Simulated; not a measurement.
# Lattice dynamics of InTe (Fm-3m), part 2 of 2

How does InTe (Fm-3m) vibrate, and is this structure a minimum?

DFT PBEsol, scalar-relativistic, plane waves, PAW; PAW set soft_1.

So far. Step 3 (Tight relaxation): The forces vanish by symmetry and the pressure is 0.008 GPa, within the tolerances set. The cell now holds 29.17 Å³/atom. Step 4 (Zone-centre response): Before it was imposed, the acoustic sum rule was missed by 8.0e-5 eV/Å². Small misses are needed for a sound result but don't prove that mesh and cutoff are converged. The lowest optical mode is real, 91.4 cm⁻¹. The relaxed cell has a = 6.157 Å (conventional setting).

**5. Response at finite wavevector**

Stability and thermal properties need the whole zone. Linear response on a 4×4×4 q mesh gives force constants as far as a supercell of that size would.

Contents of input.yaml:

```yaml
crystal:
  lattice:
    - [0.0, 3.0783970598, 3.0783970598]
    - [3.0783970598, 0.0, 3.0783970598]
    - [3.0783970598, 3.0783970598, 0.0]
  atoms:
    - { symbol: In, position: [0.0, 0.0, 0.0] }
    - { symbol: Te, position: [0.5, 0.5, 0.5] }
kpoints:
  mp_grid: { grid: [12, 12, 12] }
hamiltonian:
  xc: pbesol
  pseudopotentials: { kind: paw, paw: { folder: soft_1 }, xc_functional: pbe }
scf:
  occupations: { method: methfessel_paxton, width: 0.2 }
output:
  eigenvalues: true
phonons:
  method: dfpt
  qmesh: [4, 4, 4]
  temperatures: { t_max: 1000, t_step: 50 }
  qpath:
    path:
      - [[0.0, 0.0, 0.0], [0.5, 0.0, 0.5], [0.625, 0.25, 0.625]]
      - [[0.375, 0.375, 0.75], [0.0, 0.0, 0.0], [0.5, 0.5, 0.5], [0.5, 0.25, 0.75], [0.5, 0.0, 0.5]]
    npoints: 10
```

On the command line:

```bash
> dft run input.yaml --threads 4 --pin off --max-ram 10240MiB --backend cpu --events-out ev --progress --plain --runs-dir out
```

Numbers of over 12 decimals in the logs are rounded to 6 here.

The log of the run:

```text
[...]
Crystal: 2 atoms, lattice volume = 58.345 Å³
Basis set: ecut = 420 eV, 1139 PW (Γ), exchange–correlation on 60×60×60 points (8 copies of the dense FFT grid, shifted against one another)
Bands: 19, of which v1, the nominal top of the filled ones, is band 15 counted from 1 (14 counted from 0)
Symmetry: 48 space group operations
k-points: 72 of 1728
[...]
SCF iter   1: F=—  HF=-12427.679306 eV  |F-HF|=—  |Δ(HF+E_count)|=         —  Δρ=1.56e-2  dr2=1.17e-1  ethr=3.10e-3  ⟨swp⟩=6.7  Hψ=7445  notcnv=0
[...]
SCF iter  10: F=-12427.649108 eV  HF=-12427.649108 eV  |F-HF|=3.64e-12  |Δ(HF+E_count)|=  5.82e-11  S|Δr|=    0.00e0  Δρ=1.07e-7  dr2=6.80e-12  ethr=1.00e-12  ⟨swp⟩=5.4  Hψ=7742  notcnv=0
SCF 1 converged in 10 iterations: F = -12427.649108 eV  dr2 = 6.80e-12
[...]
phonons: the bands overlap, so this run is a metal and interpolates without the dipole-dipole term. If the crystal is really an insulator or semiconductor, its LO-TO splitting is missing
NSCF: frozen V_eff on 72 k-points
WARN: eigensolver did not converge in 4 slots of this pass, the one above among them; of largest residual over every band (k=6): 1 band(s) unlocked (lowest unlocked band 18, counted from 0; max residual 8.07e-6 eV among the unlocked bands, 8.07e-6 eV over every band); of lowest unlocked band (k=6): band 18
[...]
DFPT response loops at q = (0, 0, 0) (fractional): preconditioner auto → Kerker (q_TF=auto, 2.428 Å⁻¹) (partly filled bands, converged f_vac=0.004); β = 1.00, the filter's whole step (`scf.mixing.beta` (0.50) is not read by the response loops under this deck's `scf.mixing.preconditioner`; to damp them name `kerker` or `kerker_dos`, under which they read `scf.mixing.beta`, and type it under 1.00, their step now; both keys bind the ground state too); Broyden in place of MSR1
[...]
SCF converged after 10 iterations
[...]
Free energy (F): -12427.649108 eV
[...]
Internal energy: -12427.650268 eV  (E = F + TS)
E sigma→0 (E₀):  -12427.649398 eV
Entropy (-TS):   0.001161 eV (0.580 meV/atom)
Fermi energy:    9.755181 eV
[...]
--- Band table (eV; the first three rows and the last of 72) ---
  k-point 0: bands = [... 11 lower, 7.5348, 8.1676, 8.1676, 8.1676, 15.0954, 15.0954, 15.0954, 15.3353]
  k-point 1: bands = [... 11 lower, 6.6854, 8.1762, 8.1762, 8.9357, 14.4525, 14.5967, 14.5967, 15.4310]
  k-point 2: bands = [... 11 lower, 5.5849, 8.2048, 8.2048, 9.7741, 13.6379, 13.7634, 13.7634, 15.4288]
  k-point 71: bands = [... 11 lower, 4.2770, 5.3294, 5.3294, 10.1316, 12.3522, 15.0578, 15.0578, 17.9278]
--- Phonons (Γ-DFPT): 2 representative perturbations + reference (Σ response iterations 6) ---
  ASR residual: 7.775e-5 → 0.000e0 eV/Å²; symmetrization residual: 1.629e-5 eV/Å²
  ASR residual per site (eV/Å²): 7.78e-5 1.49e-5
  Γ frequencies (cm⁻¹): 0.00 0.00 0.00 91.42 91.42 91.42
--- Phonons (arbitrary-q DFPT): 8 irreducible q on the 4×4×4 mesh ---
  q = [0.0000, 0.0000, 0.0000] (star 1, of the zone-centre solve; hermiticity 1.75e-5, symmetrization 2.91e-11): -0.00 0.00 0.00 91.42 91.42 91.42
  q = [0.0000, 0.0000, 0.2500] (star 8, 2 solved perturbations on 936 of 1728 k-point pairs; hermiticity 9.57e-6, symmetrization 8.91e-12): 45.56 45.56 56.48 95.14 99.24 99.24
[...]
q = [0.0000, 0.2500, 0.2500] (star 6, 4 solved perturbations in 1608 linear systems a pass and spin channel, the states on 510 of 1728 k-point pairs; hermiticity 1.13e-5, symmetrization 1.22e-12): 30.93 30.93 93.29 98.88 98.88 101.61
[...]
sum rule: each row above includes the acoustic sum rule's correction from the zone centre's row sums; it moved no ω² by more than (0.43 cm⁻¹)²
  mesh force constants: q→R imaginary residual 4.99e-18; ASR residual 7.775e-5 → 0.000e0 eV/Å²; symmetrization residual 3.997e-15 eV/Å²
  interpolated dispersion: 62 rows × 6 modes
  density of states and harmonic sums: on the 20×20×20 q-mesh, interpolated from the force constants of a 4×4×4 supercell (no non-analytic term)
  largest difference from the sums on the solved wave vectors: F 1.56e-2 eV, S 1.96e-5 and C_V 4.01e-6 eV/K
  zero-point energy: 0.030781 eV/cell   skipped modes (ω ≤ 0): 3   left out of the sums: 6.25e-5 of the cell's modes: C_V's classical limit lies that fraction below 3 k_B per atom; for a crystal, a wire or a layer, F and S can be off by more, and a phonons.interpolated_qmesh denser along its periods is the remedy for the sampling
```

The job ended after 4.5 min (4 threads of Intel Xeon Platinum 8488C (Sapphire Rapids), shared host; peak memory 4.3 GiB; 17 min of CPU time).

Numbers from this step:

| Quantity | Value |
| --- | --- |
| sum-rule residual before enforcement | 7.78e-5 eV/Å² |
| lowest frequency on the path | 0 cm⁻¹ |
| highest frequency on the path or at a solved wavevector | 124.6 cm⁻¹ |
| mean frequency | 82.8 cm⁻¹ |
| Debye temperature (second moment) | 161 K |
| logarithmic mean frequency | 77.4 cm⁻¹ |
| lowest mode on the q mesh (acoustic modes at Γ apart) | 30.93 cm⁻¹ |
| zero-point energy per atom | 15.39 meV |
| heat capacity at 300 K | 24.59 J/(mol atoms K) |
| vibrational entropy at 300 K | 49.85 J/(mol atoms K) |

Frequencies (cm⁻¹) solved at each irreducible wavevector; negative means imaginary. Frequencies by wavevector, by row:

```csv
q in reciprocal lattice units,star,mode 1,mode 2,mode 3,mode 4,mode 5,mode 6
0 0 0,1,0,0,0,91.4,91.4,91.4
0 0 0.25,8,45.6,45.6,56.5,95.1,99.2,99.2
0 0 -0.5,4,83.9,83.9,89.4,91.2,91.2,121.8
0 0.25 0.25,6,30.9,30.9,93.3,98.9,98.9,101.6
0 0.25 -0.5,24,56.1,59.7,74,105.2,106.8,113.8
0 0.25 -0.25,12,42.2,83.9,88.9,94.4,107.6,108.1
0 -0.5 -0.5,3,32.4,32.4,47.1,102.7,102.7,124.6
0.25 -0.5 -0.25,6,43,43,86.6,93.5,113.4,113.4
```

Interpolated from a 4×4×4 q mesh. The phonon branches at the labelled points (cm⁻¹):

```csv
point,branch 1,branch 2,branch 3,branch 4,branch 5,branch 6
Γ,0,0,0,91,91,91
halfway,31,31,93,99,99,102
X,32,32,47,103,103,125
halfway,40,44,45,103,104,122
U,40,57,69,105,106,117
jump to K,40,57,69,105,106,117
halfway,37,68,74,98,100,104
Γ,0,0,0,91,91,91
halfway,46,46,56,95,99,99
L,84,84,89,91,91,122
halfway,60,65,92,98,108,114
W,43,43,87,94,113,113
halfway,40,43,58,102,106,120
X,32,32,47,103,103,125
```

The phonon branches as a text plot (rows in cm⁻¹):

```
    122 |         *******                       ****          ***
    117 |        *       ***                   *    ***    ***
    112 |                   ***               *        ******
    106 |       ****   *********                     **      **
    101 |   *****   ****    *   ****        ***     *       *****
     96 |  * **              *****  *     ***  **  *********
     91 |****  **           ***  ********* *     ********
     86 |                    ***          *     **       ***
     80 |    **  *         *   *               ** **
     75 |                   *   *             *    **
     70 |                 *     *              *    **      *
     65 |         **     * *                 **      **      *
     60 |   *                    *                    **
     55 |           *   ***      *          **         **
     49 |            *            **       *            *     * *
     44 |             ***    **             *            *******
     39 |  *           * ****  ** **      *                   **
     34 |       *******             *      *                   **
     29 |      *                 *  *     *
     23 |    **                          *
     18 | * *                     ** *   *
     13 |                            *  *
      8 |  *                        *   *
      3 |**                          ***
         Γ           X  U|K            Γ         L        W     X
```

The phonon density of states has structure finer than the step of the table below, so its rows give means over 5 cm⁻¹, whole bins alone (the curve runs from 0.5 to 124 cm⁻¹). Peaks (cm⁻¹: height): 42.5: 0.100, 90.5: 0.116, 97.5: 0.141, 104.5: 0.189, 113.5: 0.125.

Tetrahedra on a 20×20×20 mesh, mean over bins of 1 cm-1. Interpolated from a 4×4×4 q mesh. Phonon density of states against wavenumber; means over each step:

```csv
wavenumber (cm⁻¹),phonon density of states (1/cm⁻¹/cell)
5,5.6e-4
10,0.00182
15,0.00315
20,0.00476
25,0.00695
30,0.0106
35,0.0288
40,0.0547
45,0.0728
50,0.0522
55,0.0459
60,0.0431
65,0.0419
70,0.0414
75,0.0416
80,0.0424
85,0.0411
90,0.0824
95,0.0851
100,0.138
105,0.161
110,0.0926
115,0.0838
120,0.0219
```

The partial phonon density of states has structure finer than the step of the table below, so its rows give means over 5 cm⁻¹, whole bins alone (the curve runs from -10 to 138 cm⁻¹). Peaks (cm⁻¹: height): In 43.0: 0.0448, 104.4: 0.0743; Te 43.0: 0.0290, 90.5: 0.0609, 104.4: 0.0837.

Phonopy on the run's constants, 15x15x15 mesh, Gaussian sigma 2.0 cm-1. Interpolated from a 4×4×4 q mesh. Table of partial phonon density of states by wavenumber; means over each step; values in 1/cm⁻¹/cell:

```csv
wavenumber (cm⁻¹),In,Te
-5,1.0e-5,1.0e-5
0,1.0e-4,1.2e-4
5,3.9e-4,4.5e-4
10,6.7e-4,7.8e-4
15,0.00179,0.00217
20,0.00186,0.00223
25,0.00363,0.00406
30,0.00602,0.00608
35,0.0162,0.0130
40,0.0337,0.0232
45,0.0404,0.0266
50,0.0314,0.0213
55,0.0268,0.0199
60,0.0230,0.0175
65,0.0249,0.0201
70,0.0210,0.0172
75,0.0229,0.0211
80,0.0194,0.0196
85,0.0152,0.0322
90,0.0215,0.0550
95,0.0430,0.0497
100,0.0668,0.0680
105,0.0720,0.0788
110,0.0531,0.0505
115,0.0396,0.0357
120,0.0131,0.0125
125,0.00150,0.00228
130,2.2e-5,4.5e-5
135,0,0
```

Second derivatives of the energy by pair, one row for each kind of neighbour of each atom listed. Each entry sums the pair over the periodic images of the supercell that the q mesh stands for, and in a polar crystal it holds the long-range dipole part too. Force constants by pair, by row:

```csv
atom,neighbour,distance (Å),third of the trace (eV/Å²),along the pair's line (eV/Å²)
In1,itself,0,3.079,–
In1,Te,3.078,-0.3436,-1.098
In1,In,4.354,-0.0237,-0.2761
In1,Te,5.332,-6.00e-4,-0.0217
In1,In,6.157,-0.1602,-0.43
In1,Te,6.884,0.0143,0.001
Te2,itself,0,3.657,–
Te2,In,3.078,-0.3436,-1.098
Te2,Te,4.354,-0.1501,-0.1837
Te2,In,5.332,-6.00e-4,-0.0217
Te2,Te,6.157,-0.0412,-0.1056
Te2,In,6.884,0.0143,0.001
```

Harmonic thermodynamic functions per atom, from the density of states. Interpolated from a 4×4×4 q mesh. Thermodynamic functions, by row:

```csv
T (K),F_vib (meV/atom),S (J/mol-atom/K),C_V (J/mol-atom/K)
0,15.39,0,0
50,13.51,10.42,15.79
100,4.43,23.82,22
200,-29.46,39.96,24.15
300,-76.33,49.85,24.59
400,-131.8,56.95,24.74
500,-193.8,62.48,24.81
600,-261,67,24.85
700,-332.5,70.84,24.88
800,-407.7,74.16,24.89
900,-486.1,77.09,24.9
1000,-567.4,79.72,24.91
```

Harmonic mean-square displacement, third of the trace. Interpolated from a 4×4×4 q mesh. Mean square displacements, by row:

```csv
T (K),In1 U_eq (Å²),Te2 U_eq (Å²)
0,0.00215,0.00183
100,0.0063,0.00532
300,0.01798,0.01513
600,0.03578,0.0301
```

Symmetry leaves 8 wavevectors to solve. The lowest mode among them, the acoustic zeros apart, lies at q = (0, 0.25, 0.25) and is real, 30.9 cm⁻¹.

**6. Isotope substitution, element In, natural mass 114.818 amu**

An isotope changes the mass and not the force constants, so no new electronic calculation is needed; the shifts show which modes move this element.

The same force constants with the mass of In changed from 114.818 to 112.904 u (phonopy, no LO-TO term). Both lists are sorted by frequency; levels can cross, so a row need not hold one and the same mode. Modes under 3 cm⁻¹ are left out. Isotope shifts, by row:

```csv
q,rank,natural mass (cm⁻¹),changed mass (cm⁻¹)
0 0 0,4,91.42,91.83
0 0 0,5,91.42,91.83
0 0 0,6,91.42,91.83
0 0 0.25,1,45.56,45.74
0 0 0.25,2,45.56,45.74
0 0 0.25,3,56.48,56.52
0 0 0.25,4,95.14,95.87
0 0 0.25,5,99.24,99.68
0 0 0.25,6,99.24,99.68
0 0 -0.5,1,83.92,84.63
0 0 -0.5,2,83.92,84.63
0 0 -0.5,3,89.37,89.37
0 0 -0.5,4,91.25,91.25
0 0 -0.5,5,91.25,91.25
0 0 -0.5,6,121.8,122.8
0 0.25 0.25,1,30.93,31.08
0 0.25 0.25,2,30.93,31.08
0 0.25 0.25,3,93.29,93.83
0 0.25 0.25,4,98.88,99.24
0 0.25 0.25,5,98.88,99.24
0 0.25 0.25,6,101.6,101.9
```

A mode of this element alone would shift by +0.84 %. The highest zone-centre frequency without the field goes from 91.4 to 91.8 cm⁻¹ (+0.4 %). The product of the frequency ratios over all optical modes at Γ is 1.014; the product rule, (m/m′)^(3k/2) (M′/M)^(3/2) with k = 1 such atoms and M the mass of the cell, gives 1.013.

**7. Another isotope, element Te, natural mass 127.6 amu**

The same for Te, from 127.60 to 129.91 u.

The same force constants with the mass of Te changed from 127.600 to 129.906 u (phonopy, no LO-TO term). Both lists are sorted by frequency; levels can cross, so a row need not hold one and the same mode. Modes under 3 cm⁻¹ are left out. Isotope shifts, by row:

```csv
q,rank,natural mass (cm⁻¹),changed mass (cm⁻¹)
0 0 0,4,91.42,91.04
0 0 0,5,91.42,91.04
0 0 0,6,91.42,91.04
0 0 0.25,1,45.56,45.35
0 0 0.25,2,45.56,45.35
0 0 0.25,3,56.48,56.02
0 0 0.25,4,95.14,95.07
0 0 0.25,5,99.24,98.82
0 0 0.25,6,99.24,98.82
0 0 -0.5,1,83.92,83.92
0 0 -0.5,2,83.92,83.92
0 0 -0.5,3,89.37,88.57
0 0 -0.5,4,91.25,90.44
0 0 -0.5,5,91.25,90.44
0 0 -0.5,6,121.8,121.8
0 0.25 0.25,1,30.93,30.81
0 0.25 0.25,2,30.93,30.81
0 0.25 0.25,3,93.29,93.03
0 0.25 0.25,4,98.88,98.38
0 0.25 0.25,5,98.88,98.38
0 0.25 0.25,6,101.6,101
```

A mode of this element alone would shift by -0.89 %. The highest zone-centre frequency without the field goes from 91.4 to 91.0 cm⁻¹ (-0.4 %). The product of the frequency ratios over all optical modes at Γ is 0.988; the product rule, (m/m′)^(3k/2) (M′/M)^(3/2) with k = 1 such atoms and M the mass of the cell, gives 0.987.

**8. Results**

| Property | Result |
| --- | --- |
| space group after relaxation (within 0.01 Å) | Fm-3m |
| volume per atom | 29.2 Å³ |
| electronic character | no gap on this mesh |
| highest optical mode at the zone centre (no LO-TO term) | 91.4 cm⁻¹ |
| lowest optical zone-centre mode | 91.4 cm⁻¹ |
| lowest mode on the q mesh (acoustic modes at Γ apart) | 30.9 cm⁻¹ |
| highest frequency on the path or at a solved wavevector | 125 cm⁻¹ |
| zero-point energy per atom | 15.4 meV |
| heat capacity at 300 K | 24.6 J/(mol atoms K) |
| vibrational entropy at 300 K | 49.8 J/(mol atoms K) |
| Debye temperature (second moment) | 161 K |
| imaginary modes on the 4×4×4 q mesh | none |

**Reading.** The structure is a minimum as far as tested: no mode is imaginary at the 8 irreducible wavevectors of the 4×4×4 mesh, and the softest away from the acoustic zeros lies at 31 cm⁻¹. The optical modes at Γ form one degenerate level at 91 cm⁻¹. With no gap, or one that is small against the smearing, the frequencies hang on the k mesh and the smearing, most of all near Kohn anomalies. The phonon runs are without spin polarisation, although the cell has an odd electron count. Spin-orbit coupling is left out, which can matter for the heavy elements here. The PAW files were made for PBE and serve the other functionals too. A phonon run warned that its eigensolver left some bands unconverged in a pass. These are harmonic frequencies at zero temperature: anharmonic shifts, linewidths and thermal expansion are left out.

[Logs are printed without paths, hosts, clocks, repeated set-up lines and the standing remarks that a program may print on its own settings, such as how far it seeks lower states.]

[Hosts, paths, dates, database ids (printed as entryN), source tags and the programs' standing remarks are cut or masked in the printed files.]
